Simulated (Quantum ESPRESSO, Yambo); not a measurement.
Related calculations, starting from TiO2 (Anatase).

It takes space group I4_1/amd (No. 141, tetragonal). Conventional cell: a = 3.784 Å, b = 3.784 Å, c = 9.515 Å, α = 90.00°, β = 90.00°, γ = 90.00°. Nearest to Ti lie 6 O at 1.93 to 1.98 Å. Nearest to O lie 3 Ti at 1.93 to 1.98 Å. Farther neighbours and most contacts between anions are not listed.

```
Ti O
1.0
    -1.89210    1.89210    4.75730
     1.89210   -1.89210    4.75730
     1.89210    1.89210   -4.75730
Ti O
2 4
Direct
  0.00000 0.00000 0.00000
  0.75000 0.25000 0.50000
  0.20810 0.20810 0.00000
  0.95810 0.45810 0.50000
  0.54190 0.04190 0.50000
  0.79190 0.79190 0.00000
```

The cell and positions come from the Crystallography Open Database and are kept as given unless a step says otherwise.

G0W0 on PBE (4×4×4 mesh, Godby-Needs plasmon pole) with the bands raised and the other setting held. Program: Yambo 5.3.0.

| run | 1000 / bands | G0W0 gap (eV) |
| --- | --- | --- |
| 308 bands, screening to 122.5 eV | 3.247 | 3.611 |
| 227 bands, screening to 122.5 eV | 4.405 | 3.638 |
| 156 bands, screening to 122.5 eV | 6.41 | 3.673 |
| 95 bands, screening to 122.5 eV | 10.53 | 3.732 |
| 40 bands, screening to 122.5 eV | 25 | 3.869 |

Question: Fit the values against 1000 / bands by a straight line and predict the withheld run, 59 bands, screening to 122.5 eV (1000 / bands = 16.95). How good is the prediction?

Least squares: the means are x = 9.918 and y = 3.705 eV; Σ(x − x̄)(y − ȳ) = 3.608 and Σ(x − x̄)² = 315, so the slope is 0.01145.

G0W0: 3.591 +0.01145 x eV, with an r.m.s. residual of 0.013 eV. It predicts 3.785 eV; the run gave 3.755 eV, a miss of −0.030 eV, 12 % of the range of the series. The form holds roughly.

With all rows in place the slope between neighbours lies between +0.003685 and +0.02317, so the series is no line and its intercept is not to be trusted; the two rows nearest to it give 3.536 eV.

Bands and cutoff are coupled, so one setting never gives the basis limit.

Limits: not at the basis limit.

Wall times in the study that this comes from, which may hold more runs than are used here (PBE, TiO2, 6 atoms, cutoff 76 Ry), on shared hosts:

| program | run | k-mesh | bands | hardware | wall time |
| --- | --- | --- | --- | --- | --- |
| Quantum ESPRESSO's pw.x | SCF | 8×8×8 | – | 4 MPI ranks of Arm Neoverse V1 | 2.3 min |
| Quantum ESPRESSO's pw.x | states at fixed density | 4×4×4 | 308 | 4 MPI ranks of Arm Neoverse V1 | 2.1 min |

Each time is that of one step. Some steps read the files of earlier runs, which need not all be listed here.

[Paths, hosts, dates, memory and timing lines, banners, echoed tables and standing remarks are left out of the program output.]

[Logs are printed without paths, hosts, clocks, repeated set-up lines and the standing remarks that a program may print on its own settings, such as how far it seeks lower states.]

[Runs of the session that timed out or met a known fault of the program may be left out.]

[Hosts, paths, dates, database ids (printed as entryN), source tags and the programs' standing remarks are cut or masked in the printed files.]

[This study's Quantum ESPRESSO runs used version 7.5.]
